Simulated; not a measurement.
# As_O (0) in a 48-atom cell of ThGeO4 (I4_1/amd)

Aim: the structure, spin and electronic states of As_O in ThGeO4 (I4_1/amd) with charge 0. The model is a cell of 48 host atoms with 1 O taken out and 1 As put in.

Method: plane-wave PAW DFT, PBEsol; relaxation and single points of a defect supercell.

## (1) Starting point

The cell holds 48 atoms: 8 Th, 8 Ge, 31 O and 1 As. Cell: a = 9.748 Å, b = 9.748 Å, c = 10.235 Å, α = 58.3°, β = 58.3°, γ = 63.3°. It derives from ThGeO4 (space group I4_1/amd). Nearest the centre at fractional (0.319, 0.502, 0.498): As30 at 0.00 Å, Ge15 at 1.76 Å, Th5 at 2.34 Å, Th2 at 2.48 Å, O19 at 2.64 Å, O41 at 2.74 Å, O34 at 2.99 Å, O47 at 2.99 Å.

Screening for the image-charge correction: ε∞ = (3.93, 3.93, 4.27), ε0 = (14.55, 14.55, 13.71), from a response run on this crystal (DFPT, PBEsol) at that run's own cell.

The cell's shortest repeat is 9.7 Å.

The run is spin-polarised, with the moment locked to 1 μB.

## (2) Geometry, PBEsol

Each atom starts 0.05 Å or so off its site in a random direction: a symmetric start keeps its symmetry, and would miss off-centre moves and Jahn–Teller distortions. Forces are taken at the zone centre alone. The electron count is odd, so at least one spin is unpaired; this run locks the moment at 1 μB.

File q0_M1.relax/input.yaml:

```yaml
crystal:
  lattice:
    - [0.0, 7.23753662, 6.53044721]
    - [7.23753662, 0.0, 6.53044721]
    - [7.23753662, 7.23753662, 0.0]
  atoms:
    - { symbol: Th, position: [0.0, 0.0, 0.5] }
    - { symbol: Th, position: [0.25, 0.25, 0.75] }
    - { symbol: Th, position: [0.5, 0.5, 0.0] }
    - { symbol: Th, position: [0.75, 0.75, 0.25] }
    - { symbol: Th, position: [0.125, 0.625, 0.375] }
    - { symbol: Th, position: [0.375, 0.875, 0.625] }
    - { symbol: Th, position: [0.625, 0.125, 0.875] }
    - { symbol: Th, position: [0.875, 0.375, 0.125] }
    - { symbol: Ge, position: [0.125, 0.625, 0.875] }
    - { symbol: Ge, position: [0.375, 0.875, 0.125] }
    - { symbol: Ge, position: [0.625, 0.125, 0.375] }
    - { symbol: Ge, position: [0.875, 0.375, 0.625] }
    - { symbol: Ge, position: [0.0, 0.0, 0.0] }
    - { symbol: Ge, position: [0.25, 0.25, 0.25] }
    - { symbol: Ge, position: [0.5, 0.5, 0.5] }
    - { symbol: Ge, position: [0.75, 0.75, 0.75] }
    - { symbol: O, position: [0.00179468, 0.81917169, 0.18082831] }
    - { symbol: O, position: [0.25179468, 0.06917169, 0.43082831] }
    - { symbol: O, position: [0.50179468, 0.31917169, 0.68082831] }
    - { symbol: O, position: [0.75179468, 0.56917169, 0.93082831] }
    - { symbol: O, position: [0.12679468, 0.44417169, 0.87320532] }
    - { symbol: O, position: [0.37679468, 0.69417169, 0.12320532] }
    - { symbol: O, position: [0.62679468, 0.94417169, 0.37320532] }
    - { symbol: O, position: [0.87679468, 0.19417169, 0.62320532] }
    - { symbol: O, position: [0.19417169, 0.87679468, 0.30582831] }
    - { symbol: O, position: [0.44417169, 0.12679468, 0.55582831] }
    - { symbol: O, position: [0.69417169, 0.37679468, 0.80582831] }
    - { symbol: O, position: [0.94417169, 0.62679468, 0.05582831] }
    - { symbol: O, position: [0.06917169, 0.25179468, 0.24820532] }
    - { symbol: As, position: [0.31917169, 0.50179468, 0.49820532] }
    - { symbol: O, position: [0.56917169, 0.75179468, 0.74820532] }
    - { symbol: O, position: [0.81917169, 0.00179468, 0.99820532] }
    - { symbol: O, position: [0.24820532, 0.43082831, 0.25179468] }
    - { symbol: O, position: [0.49820532, 0.68082831, 0.50179468] }
    - { symbol: O, position: [0.74820532, 0.93082831, 0.75179468] }
    - { symbol: O, position: [0.99820532, 0.18082831, 0.00179468] }
    - { symbol: O, position: [0.12320532, 0.80582831, 0.69417169] }
    - { symbol: O, position: [0.37320532, 0.05582831, 0.94417169] }
    - { symbol: O, position: [0.62320532, 0.30582831, 0.19417169] }
    - { symbol: O, position: [0.87320532, 0.55582831, 0.44417169] }
    - { symbol: O, position: [0.05582831, 0.37320532, 0.62679468] }
    - { symbol: O, position: [0.30582831, 0.62320532, 0.87679468] }
    - { symbol: O, position: [0.55582831, 0.87320532, 0.12679468] }
    - { symbol: O, position: [0.80582831, 0.12320532, 0.37679468] }
    - { symbol: O, position: [0.18082831, 0.99820532, 0.81917169] }
    - { symbol: O, position: [0.43082831, 0.24820532, 0.06917169] }
    - { symbol: O, position: [0.68082831, 0.49820532, 0.31917169] }
    - { symbol: O, position: [0.93082831, 0.74820532, 0.56917169] }
  host:
    repeats: [1, 1, 1]
    atoms:
      - { symbol: Th, position: [0.0, 0.0, 0.5] }
      - { symbol: Th, position: [0.25, 0.25, 0.75] }
      # ... 46 more atoms of the perfect host
basis:
  ecutwfc: 420
  xc_grid: 2
hamiltonian:
  xc: pbesol
kpoints:
  mp_grid: { grid: [1, 1, 1] }
magnetization:
  spin_polarized: true
  initial_magnetization: 1
  spin_locking: { lock_magnetization: hard }
scf:
  occupations: { method: fixed }
  max_iter: 100
output:
  forces: true
  charged_corrections:
    epsilon: [3.93, 3.93, 4.27]
    static_epsilon: [14.55, 14.55, 13.71]
    defect_position: [0.319172, 0.501795, 0.498205]
relax:
  f_tol: 0.02
  max_steps: 80
  random_displacement: { amplitude: 0.05, seed: 6248 }
checkpoint:
  write: "../q0_M1.relax.run"
  compress: false
  write_wavefunctions: true
  write_every: 100000
```

On the command line:

```console
$ dft run input.yaml --threads 4 --pin off --max-ram 7536MiB --backend cpu --events-out ev --progress --plain --runs-dir out
```

Numbers of over 12 decimals in the logs are rounded to 6 here.

The log of the run:

```text
[... repeated set-up lines and file paths are left out, and long positions are rounded to six places ...]
Engine: dft, aarch64-unknown-linux-gnu
Pseudopotentials: kind: paw
Pseudopotential: Th, paw, valence charge 12, recommended cutoff 420 eV (normal), Th.paw
Pseudopotential: Ge, paw, valence charge 14, recommended cutoff 420 eV (normal), Ge.paw
Pseudopotential: O, paw, valence charge 6, recommended cutoff 420 eV (normal), O.paw
Pseudopotential: As, paw, valence charge 15, recommended cutoff 420 eV (normal), As.paw
Functional definition: PBEsol
  exchange = pbesol_x
  correlation = pbesol_c
Crystal: 48 atoms, lattice volume = 684.155 Å³
Basis set: ecut = 420 eV, 13357 PW (Γ), exchange–correlation on 144×144×144 points (8 copies of the dense FFT grid, shifted against one another)
Bands: 253, of which v1, the nominal top of the filled ones, is band 205 counted from 1 (204 counted from 0)
Symmetry: 1 space group operations
k-points: 1
Non-local potential: Th, projectors of the file, l = 0: 3, l = 1: 2, l = 2: 2, l = 3: 3
Non-local potential: Ge, projectors of the file, l = 0: 2, l = 1: 2, l = 2: 3, l = 3: 1
Non-local potential: O, projectors of the file, l = 0: 2, l = 1: 2, l = 2: 1
Non-local potential: As, projectors of the file, l = 0: 2, l = 1: 2, l = 2: 3, l = 3: 1
PAW form: soft (Blöchl's): semilocal exchange-correlation on the pseudo side does not see the compensation charge
PAW frozen core: Th, regenerated for the run's functional, and the local potential with it (the file was generated under x = pbe(κ = 0.804, μ = 0.219515), c = pbe(β = 0.066725))
PAW frozen core: Ge, regenerated for the run's functional, and the local potential with it (the file was generated under x = pbe(κ = 0.804, μ = 0.219515), c = pbe(β = 0.066725))
PAW frozen core: O, regenerated for the run's functional, and the local potential with it (the file was generated under x = pbe(κ = 0.804, μ = 0.219515), c = pbe(β = 0.066725))
PAW frozen core: As, regenerated for the run's functional, and the local potential with it (the file was generated under x = pbe(κ = 0.804, μ = 0.219515), c = pbe(β = 0.066725))
PAW one-centre angular grid: Th, 590 points (default); XC on 64 Gauss nodes
PAW one-centre angular grid: Ge, 590 points (default); XC on 64 Gauss nodes
PAW one-centre angular grid: O, 110 points (default); XC on 64 Gauss nodes
PAW one-centre angular grid: As, 590 points (default); XC on 64 Gauss nodes
Initial density: superposition of atomic densities (chi_scale 0.1, normalization cell, long waves kept (reshape's long-wave potential 0.26 eV rms))
Starting moments: Σ|m| = 1 μB on 48 of 48 sites
Initial wavefunctions: pseudopotential atomic-orbital guess
Functional: x = pbesol(κ = 0.804, μ = 0.123457), c = pbesol(β = 0.046)
SCF iter   1: F=—  HF=-160736.316936 eV  |F-HF|=—  |Δ(HF+E_count)|=         —  Δρ=3.56e-2 (↑3.40e-2 ↓3.56e-2)  dr2=7.55e1  dr2_m=9.92e-2  M=1.000 μB ∫|m|=1.060 μB  β_m=0.30  ethr=3.10e-3  ⟨swp⟩=5.0  Hψ=1683  notcnv=0  defer=57
preconditioner: auto → Resta (q_TF=auto, 2.504 Å⁻¹)  ε∞=4.6  [insulator: Δε(μ)=0.043 eV  Ē_g=14.728 eV  n_scr=172 (ndim 8)  ℏωp=27.8 eV  f_vac=0.000  ε∞_Penn≈4.6]
spin=Collinear: Resta preconditioning applied to the charge; magnetization (m = ρ↑ − ρ↓) channel mixes plain (no charge-response kernel on spin).
SCF iter   2: F=—  HF=-160725.269259 eV  |F-HF|=—  |Δ(HF+E_count)|=    1.10e1  Δρ=2.38e-2 (↑2.36e-2 ↓2.38e-2)  dr2=2.71e1  dr2_m=7.27e-2  M=1.000 μB ∫|m|=1.082 μB  β_m=0.51  ethr=3.10e-3  ⟨swp⟩=3.0  Hψ=971  notcnv=0  defer=91
SCF iter   3: F=—  HF=-160719.216379 eV  |F-HF|=—  |Δ(HF+E_count)|=    6.05e0  Δρ=1.18e-2 (↑1.13e-2 ↓1.18e-2)  dr2=3.83e0  dr2_m=3.33e-2  M=1.000 μB ∫|m|=1.119 μB  β_m=0.51  ethr=3.10e-3  ⟨swp⟩=4.5  Hψ=952  notcnv=0  defer=93
SCF iter   4: F=—  HF=-160718.540090 eV  |F-HF|=—  |Δ(HF+E_count)|=   6.76e-1  Δρ=5.04e-3 (↑3.90e-3 ↓5.04e-3)  dr2=5.11e-1  dr2_m=2.26e-2  M=1.000 μB ∫|m|=1.134 μB  β_m=0.62  ethr=9.36e-4  ⟨swp⟩=4.0  Hψ=761  notcnv=0  defer=92
SCF iter   5: F=—  HF=-160718.530798 eV  |F-HF|=—  |Δ(HF+E_count)|=   9.29e-3  Δρ=1.99e-3 (↑1.53e-3 ↓1.99e-3)  dr2=1.02e-1  dr2_m=3.30e-3  M=1.000 μB ∫|m|=1.109 μB  β_m=0.73  ethr=1.25e-4  ⟨swp⟩=4.5  Hψ=695  notcnv=0  defer=93
SCF iter   6: F=—  HF=-160718.554163 eV  |F-HF|=—  |Δ(HF+E_count)|=   2.34e-2  Δρ=1.00e-3 (↑9.19e-4 ↓1.00e-3)  dr2=2.14e-2  dr2_m=1.22e-4  M=1.000 μB ∫|m|=1.092 μB  β_m=0.67  ethr=2.48e-5  ⟨swp⟩=4.0  Hψ=714  notcnv=0  defer=93
SCF iter   7: F=—  HF=-160718.554830 eV  |F-HF|=—  |Δ(HF+E_count)|=   6.67e-4  Δρ=4.26e-4 (↑3.52e-4 ↓4.26e-4)  dr2=3.33e-3  dr2_m=6.44e-5  M=1.000 μB ∫|m|=1.090 μB  β_m=0.78  ethr=5.23e-6  ⟨swp⟩=3.0  Hψ=745  notcnv=0  defer=93
SCF iter   8: F=—  HF=-160718.557959 eV  |F-HF|=—  |Δ(HF+E_count)|=   3.13e-3  Δρ=1.77e-4 (↑1.53e-4 ↓1.77e-4)  dr2=6.63e-4  dr2_m=1.25e-5  M=1.000 μB ∫|m|=1.089 μB  β_m=0.72  ethr=8.13e-7  ⟨swp⟩=2.5  Hψ=799  notcnv=0  defer=93
SCF iter   9: F=—  HF=-160718.558090 eV  |F-HF|=—  |Δ(HF+E_count)|=   1.31e-4  Δρ=6.39e-5 (↑5.32e-5 ↓6.39e-5)  dr2=7.80e-5  dr2_m=2.42e-6  M=1.000 μB ∫|m|=1.088 μB  β_m=0.72  ethr=1.62e-7  ⟨swp⟩=2.0  Hψ=791  notcnv=0  defer=93
SCF iter  10: F=—  HF=-160718.558121 eV  |F-HF|=—  |Δ(HF+E_count)|=   3.09e-5  Δρ=1.87e-5 (↑1.87e-5 ↓1.70e-5)  dr2=9.17e-6  dr2_m=1.92e-7  M=1.000 μB ∫|m|=1.089 μB  β_m=0.74  ethr=2.44e-9  ⟨swp⟩=3.0  Hψ=1860  notcnv=0
SCF iter  11: F=-160718.558128 eV  HF=-160718.558128 eV  |F-HF|=2.22e-7  |Δ(HF+E_count)|=   6.59e-6  Δρ=9.13e-6 (↑9.13e-6 ↓9.11e-6)  dr2=2.17e-6  dr2_m=1.77e-8  M=1.000 μB ∫|m|=1.089 μB  ethr=2.24e-9  ⟨swp⟩=4.0  Hψ=1318  notcnv=0
SCF 1 converged in 11 iterations: F = -160718.558128 eV  dr2 = 2.17e-6
  greatest PAW one-centre occupation: 1.000 electrons in one spin orbital (limit 2), on the As atom at site 29 (counted from 0), in its partial waves of l = 2
relax step   1: F+E_penalty+E_count = -160718.55812803 eV  Δ(F+E_penalty+E_count) = +0.000e0 eV  max|allowed force component| = 1.126e1 eV/Å  Δτ_max = 0.0000 Å  (11 SCF iters, dr2 threshold 1.00e-5 eV, accepted)
[... the SCF cycles and remarks between the steps are left out from here to the last step ...]
relax step   2: F+E_penalty+E_count = -160722.51691372 eV  Δ(F+E_penalty+E_count) = -3.959e0 eV  max|allowed force component| = 3.962e0 eV/Å  Δτ_max = 0.1950 Å  (6 SCF iters, dr2 threshold 1.00e-4 eV, accepted)
relax step   3: F+E_penalty+E_count = -160724.40415264 eV  Δ(F+E_penalty+E_count) = -1.887e0 eV  max|allowed force component| = 9.203e-1 eV/Å  Δτ_max = 0.1979 Å  (10 SCF iters, dr2 threshold 1.00e-4 eV, accepted)
[...]
relax step  11: F+E_penalty+E_count = -160725.49065716 eV  Δ(F+E_penalty+E_count) = -1.924e-2 eV  max|allowed force component| = 4.045e-1 eV/Å  Δτ_max = 0.1822 Å  (7 SCF iters, dr2 threshold 6.66e-5 eV, accepted)
relax step  12: F+E_penalty+E_count = -160725.53464029 eV  Δ(F+E_penalty+E_count) = -4.398e-2 eV  max|allowed force component| = 2.058e-1 eV/Å  Δτ_max = 0.0783 Å  (7 SCF iters, dr2 threshold 1.00e-4 eV, accepted)
relax step  13: F+E_penalty+E_count = -160725.56152507 eV  Δ(F+E_penalty+E_count) = -2.688e-2 eV  max|allowed force component| = 2.116e-1 eV/Å  Δτ_max = 0.0830 Å  (7 SCF iters, dr2 threshold 1.10e-5 eV, accepted)
relax step  14: F+E_penalty+E_count = -160725.58607745 eV  Δ(F+E_penalty+E_count) = -2.455e-2 eV  max|allowed force component| = 3.095e-1 eV/Å  Δτ_max = 0.1952 Å  (7 SCF iters, dr2 threshold 1.16e-5 eV, accepted)
relax step  15: F+E_penalty+E_count = -160725.61855098 eV  Δ(F+E_penalty+E_count) = -3.247e-2 eV  max|allowed force component| = 2.748e-1 eV/Å  Δτ_max = 0.0763 Å  (5 SCF iters, dr2 threshold 9.58e-5 eV, accepted)
relax step  16: F+E_penalty+E_count = -160725.62884595 eV  Δ(F+E_penalty+E_count) = -1.029e-2 eV  max|allowed force component| = 3.041e-1 eV/Å  Δτ_max = 0.1833 Å  (7 SCF iters, dr2 threshold 5.95e-5 eV, accepted)
relax step  17: F+E_penalty+E_count = -160725.64963605 eV  Δ(F+E_penalty+E_count) = -2.079e-2 eV  max|allowed force component| = 6.215e-2 eV/Å  Δτ_max = 0.0753 Å  (5 SCF iters, dr2 threshold 7.29e-5 eV, accepted)
relax step  18: F+E_penalty+E_count = -160725.65095657 eV  Δ(F+E_penalty+E_count) = -1.321e-3 eV  max|allowed force component| = 3.851e-2 eV/Å  Δτ_max = 0.0113 Å  (7 SCF iters, accepted)
SCF iter   1: F=—  HF=-160725.650856 eV  |F-HF|=—  |Δ(HF+E_count)|=         —  Δρ=3.64e-4 (↑3.42e-4 ↓3.64e-4)  dr2=1.47e-3  dr2_m=3.64e-5  M=1.000 μB ∫|m|=1.085 μB  β_m=0.30  ethr=3.63e-6  ⟨swp⟩=5.0  Hψ=1027  notcnv=0  defer=93
SCF iter   2: F=—  HF=-160725.650672 eV  |F-HF|=—  |Δ(HF+E_count)|=   1.83e-4  Δρ=2.49e-4 (↑2.34e-4 ↓2.49e-4)  dr2=6.40e-4  dr2_m=1.86e-5  M=1.000 μB ∫|m|=1.085 μB  β_m=0.57  ethr=3.59e-7  ⟨swp⟩=2.0  Hψ=552  notcnv=0  defer=93
SCF iter   3: F=—  HF=-160725.650597 eV  |F-HF|=—  |Δ(HF+E_count)|=   7.50e-5  Δρ=5.87e-5 (↑5.74e-5 ↓5.87e-5)  dr2=6.38e-5  dr2_m=7.98e-7  M=1.000 μB ∫|m|=1.085 μB  β_m=0.55  ethr=1.57e-7  ⟨swp⟩=2.0  Hψ=818  notcnv=0  defer=83
SCF iter   4: F=—  HF=-160725.651604 eV  |F-HF|=—  |Δ(HF+E_count)|=   1.01e-3  Δρ=1.43e-5 (↑1.43e-5 ↓1.41e-5)  dr2=5.30e-6  dr2_m=4.36e-8  M=1.000 μB ∫|m|=1.085 μB  β_m=0.74  ethr=1.56e-8  ⟨swp⟩=2.0  Hψ=619  notcnv=0  defer=81
SCF iter   5: F=—  HF=-160725.651604 eV  |F-HF|=—  |Δ(HF+E_count)|=   6.70e-7  Δρ=6.04e-6 (↑5.48e-6 ↓6.04e-6)  dr2=8.69e-7  dr2_m=3.48e-9  M=1.000 μB ∫|m|=1.085 μB  β_m=0.70  ethr=1.30e-9  ⟨swp⟩=2.0  Hψ=695  notcnv=0  defer=81
SCF iter   6: F=—  HF=-160725.651604 eV  |F-HF|=—  |Δ(HF+E_count)|=   3.26e-8  Δρ=2.90e-6 (↑2.66e-6 ↓2.90e-6)  dr2=1.86e-7  dr2_m=9.38e-10  M=1.000 μB ∫|m|=1.085 μB  β_m=0.68  ethr=2.12e-10  ⟨swp⟩=2.0  Hψ=729  notcnv=0  defer=81
SCF iter   7: F=-160725.651604 eV  HF=-160725.651604 eV  |F-HF|=9.58e-9  |Δ(HF+E_count)|=   1.48e-8  Δρ=7.60e-7 (↑7.54e-7 ↓7.60e-7)  dr2=1.76e-8  dr2_m=8.45e-11  M=1.000 μB ∫|m|=1.085 μB  ethr=2.44e-11  ⟨swp⟩=3.5  Hψ=1305  notcnv=0
SCF 19 converged in 7 iterations: F = -160725.651604 eV  dr2 = 1.76e-8
relax step  19: F+E_penalty+E_count = -160725.65160427 eV  Δ(F+E_penalty+E_count) = -6.477e-4 eV  max|allowed force component| = 1.841e-2 eV/Å  Δτ_max = 0.0065 Å  (7 SCF iters, accepted)
NSCF: frozen V_eff on 1 k-points
the band table was solved once a step of the walk had ended and its energy, with any forces and stress, was formed, with the checks that follow a solve (2343 applications of the Hamiltonian). They found nothing against the state; [...]
SCF converged after 7 iterations
Stability checked in part: among states of this total moment the steps that led to this state did not find it unstable. No probe was made; neither looks for a lower state of another moment (fixed_total_moment; see scf.lower_state_search)
Magnetization: 1.0000 μB (205.0000 up, 204.0000 down)
Absolute magnetization: 1.0855 μB (∫|ρ↑−ρ↓|, with the PAW one-centre terms)
Spin contamination: 0.0024 ħ² per cell (⟨S²⟩ above its minimum at these occupations)
Per-site moments (μB) at R_I (Å): [(-0.00010694, 0.969233), (0.014477, 0.953539), (9.61420889046939e-5, 0.964091), [... 45 left out ...]
Free energy (F): -160725.651604 eV
Harris-Foulkes:  -160725.651604 eV  (|F-HF|=9.58e-9)
Internal energy: -160725.651604 eV  (E = F + TS)
E sigma→0 (E₀):  -160725.651604 eV
Fermi energy:    9.829334 (↑ 9.829334, ↓ 9.706902) eV
--- Per-component energies (eV) ---
  E_band       = -1643.406107
  E_kinetic    = 8260.910164
  E_local      = -37620.516271  (includes V_loc(G=0)·N_el)
  E_nonlocal   = 5515.214119
  E_hartree    = 15483.682410
  E_xc         = -6037.369470
  E_vxc        = -4933.538595  (∫ρ·V_xc dr)
  E_paw        = -117381.279155  (= ΣΔE_a)
  E_vpaw       = -3832.919412  (= ΣTr[D̂ρ^β])
  E_aug_tail   = 0.077824  (compensation charges beyond the density's cutoff)
  E_ewald      = -28956.873698
  E_core_change = 10.502472  (= ΣΔE_core)
  E_smearing   = -0.000000  (= −TS)
  E_closure    = -0.000000  (closes the sum)
  Σ components = -160725.651604   (vs F -160725.651604, Δ=0.00e0)
--- Forces (eV/Å), atoms counted from 1 ---
  atom   1  Th     0.00543568    -0.00616231    -0.00085428
  atom   2  Th    -0.00281714     0.00529751    -0.01297911
  [... 2 atoms left out ...]
  atom   5  Th    -0.00601544    -0.01840701     0.00283230
  [... 9 atoms left out ...]
  atom  15  Ge    -0.00194410    -0.00202871     0.01072469
  [... 3 atoms left out ...]
  atom  19  O      0.00197267     0.00183287     0.00155232
  [... 2 atoms left out ...]
  atom  22  O      0.00333790     0.00522204    -0.00226845
  [... 3 atoms left out ...]
  atom  26  O      0.00635148     0.00002561    -0.00093410
  [... 3 atoms left out ...]
  atom  30  As     0.00352221    -0.00664089     0.00306440
  [... 3 atoms left out ...]
  atom  34  O     -0.00334479    -0.00132798    -0.01031018
  [... 6 atoms left out ...]
  atom  41  O      0.00226982     0.00720243     0.00462953
  [... 5 atoms left out ...]
  atom  47  O      0.00074703     0.00142838    -0.00415427
  [... 1 atom left out ...]
  max |Σ_I F_I| component: 4.59e-5 eV/Å
--- Band table (eV) ---
  k-point 0 ↑: bands = ["-28.4750", "-28.4100", "-28.3786", "-28.3669", [... 245 left out ...] "14.1352", "14.1412", "14.1443", "14.1527"]
  k-point 0 ↓: bands = ["-28.4621", "-28.4096", "-28.3786", "-28.3664", [... 245 left out ...] "14.1424", "14.1451", "14.1516", "14.1577"]
--- Relaxed structure (19 steps of the walk, 19 accepted, 0 SCFs on fresh bases) ---
  F+E_penalty+E_count = -160725.65160427 eV   max|allowed force component| = 1.841e-2 eV/Å
  atoms:
    - { symbol: Th, position: [0.005787, -0.012252, 0.497926] }
    - { symbol: Th, position: [0.247549, 0.248015, 0.755961] }
    [... 2 atoms left out ...]
    - { symbol: Th, position: [0.114985, 0.622533, 0.354530] }
    [... 9 atoms left out ...]
    - { symbol: Ge, position: [0.517416, 0.503034, 0.516509] }
    [... 3 atoms left out ...]
    - { symbol: O, position: [0.512529, 0.304883, 0.679074] }
    [... 2 atoms left out ...]
    - { symbol: O, position: [0.378826, 0.682626, 0.124671] }
    [... 3 atoms left out ...]
    - { symbol: O, position: [0.435639, 0.135832, 0.554170] }
    [... 3 atoms left out ...]
    - { symbol: As, position: [0.248690, 0.619919, 0.544921] }
    [... 3 atoms left out ...]
    - { symbol: O, position: [0.554223, 0.662901, 0.525066] }
    [... 6 atoms left out ...]
    - { symbol: O, position: [0.063385, 0.367078, 0.619159] }
    [... 5 atoms left out ...]
    - { symbol: O, position: [0.682711, 0.499734, 0.325133] }
    [... 1 atom left out ...]
```

Run time: 2.6 min. Hardware: 4 threads of Arm Neoverse V2, shared host; peak memory 1.5 GiB; 10 min of CPU time.

The steps of the relaxation:

| step | energy less that of the first step (eV) | largest force component (eV/Å) |
| --- | --- | --- |
| 1 | 0.0000 | 11.2593 |
| 2 | -3.9588 | 3.9616 |
| 3 | -5.8460 | 0.9203 |
| 4 | -6.3095 | 0.7925 |
| 5 | -6.4637 | 0.5744 |
| 6 | -6.5813 | 0.2173 |
| 7 | -6.6572 | 0.2463 |
| 8 | -6.7395 | 0.1934 |
| 9 | -6.8351 | 0.2014 |
| 10 | -6.9133 | 0.2580 |
| 11 | -6.9325 | 0.4045 |
| 12 | -6.9765 | 0.2058 |
| 13 | -7.0034 | 0.2116 |
| 14 | -7.0279 | 0.3095 |
| 15 | -7.0604 | 0.2748 |
| 16 | -7.0707 | 0.3041 |
| 17 | -7.0915 | 0.0622 |
| 18 | -7.0928 | 0.0385 |
| 19 | -7.0935 | 0.0184 |

The atoms that moved most (Å, from the sites as typed, ahead of the random displacement, the mean shift of all atoms taken out):

| atom | dx | dy | dz | length |
| --- | --- | --- | --- | --- |
| As30 | 1.187 | -0.170 | 0.308 | 1.238 |
| O34 | 0.032 | 0.576 | 0.245 | 0.627 |
| O37 | 0.476 | 0.033 | 0.003 | 0.478 |
| O25 | -0.096 | -0.333 | -0.010 | 0.347 |
| Ge15 | 0.135 | 0.248 | 0.130 | 0.311 |
| Th5 | -0.172 | -0.218 | -0.085 | 0.291 |
| O48 | -0.094 | -0.218 | -0.073 | 0.249 |
| O40 | -0.236 | 0.006 | -0.015 | 0.237 |

The largest force component ends at 0.0184 eV/Å, within the tolerance of 0.02 eV/Å. The energy fell by 7.09 eV, counted from the randomly displaced start.

Neighbours of As30 at the end:

| atom | distance (Å) |
| --- | --- |
| Ge15 | 2.261 |
| O21 | 2.723 |
| O25 | 2.790 |
| Th5 | 2.843 |
| O48 | 2.872 |
| O37 | 2.943 |
| Ge9 | 3.039 |
| O34 | 3.079 |
| Th2 | 3.098 |

(Part 1 of 2 ends here.)

[Logs are printed without paths, hosts, clocks, repeated set-up lines and the standing remarks that a program may print on its own settings, such as how far it seeks lower states.]

[Hosts, paths, dates, database ids (printed as entryN), source tags and the programs' standing remarks are cut or masked in the printed files.]

[A defect's name tells the site on which it was built; relaxed atoms can leave that site.]

[For some hosts the program warned that the k-mesh of the response run may be too coarse for force constants and the static dielectric constant; such warnings are not shown here.]
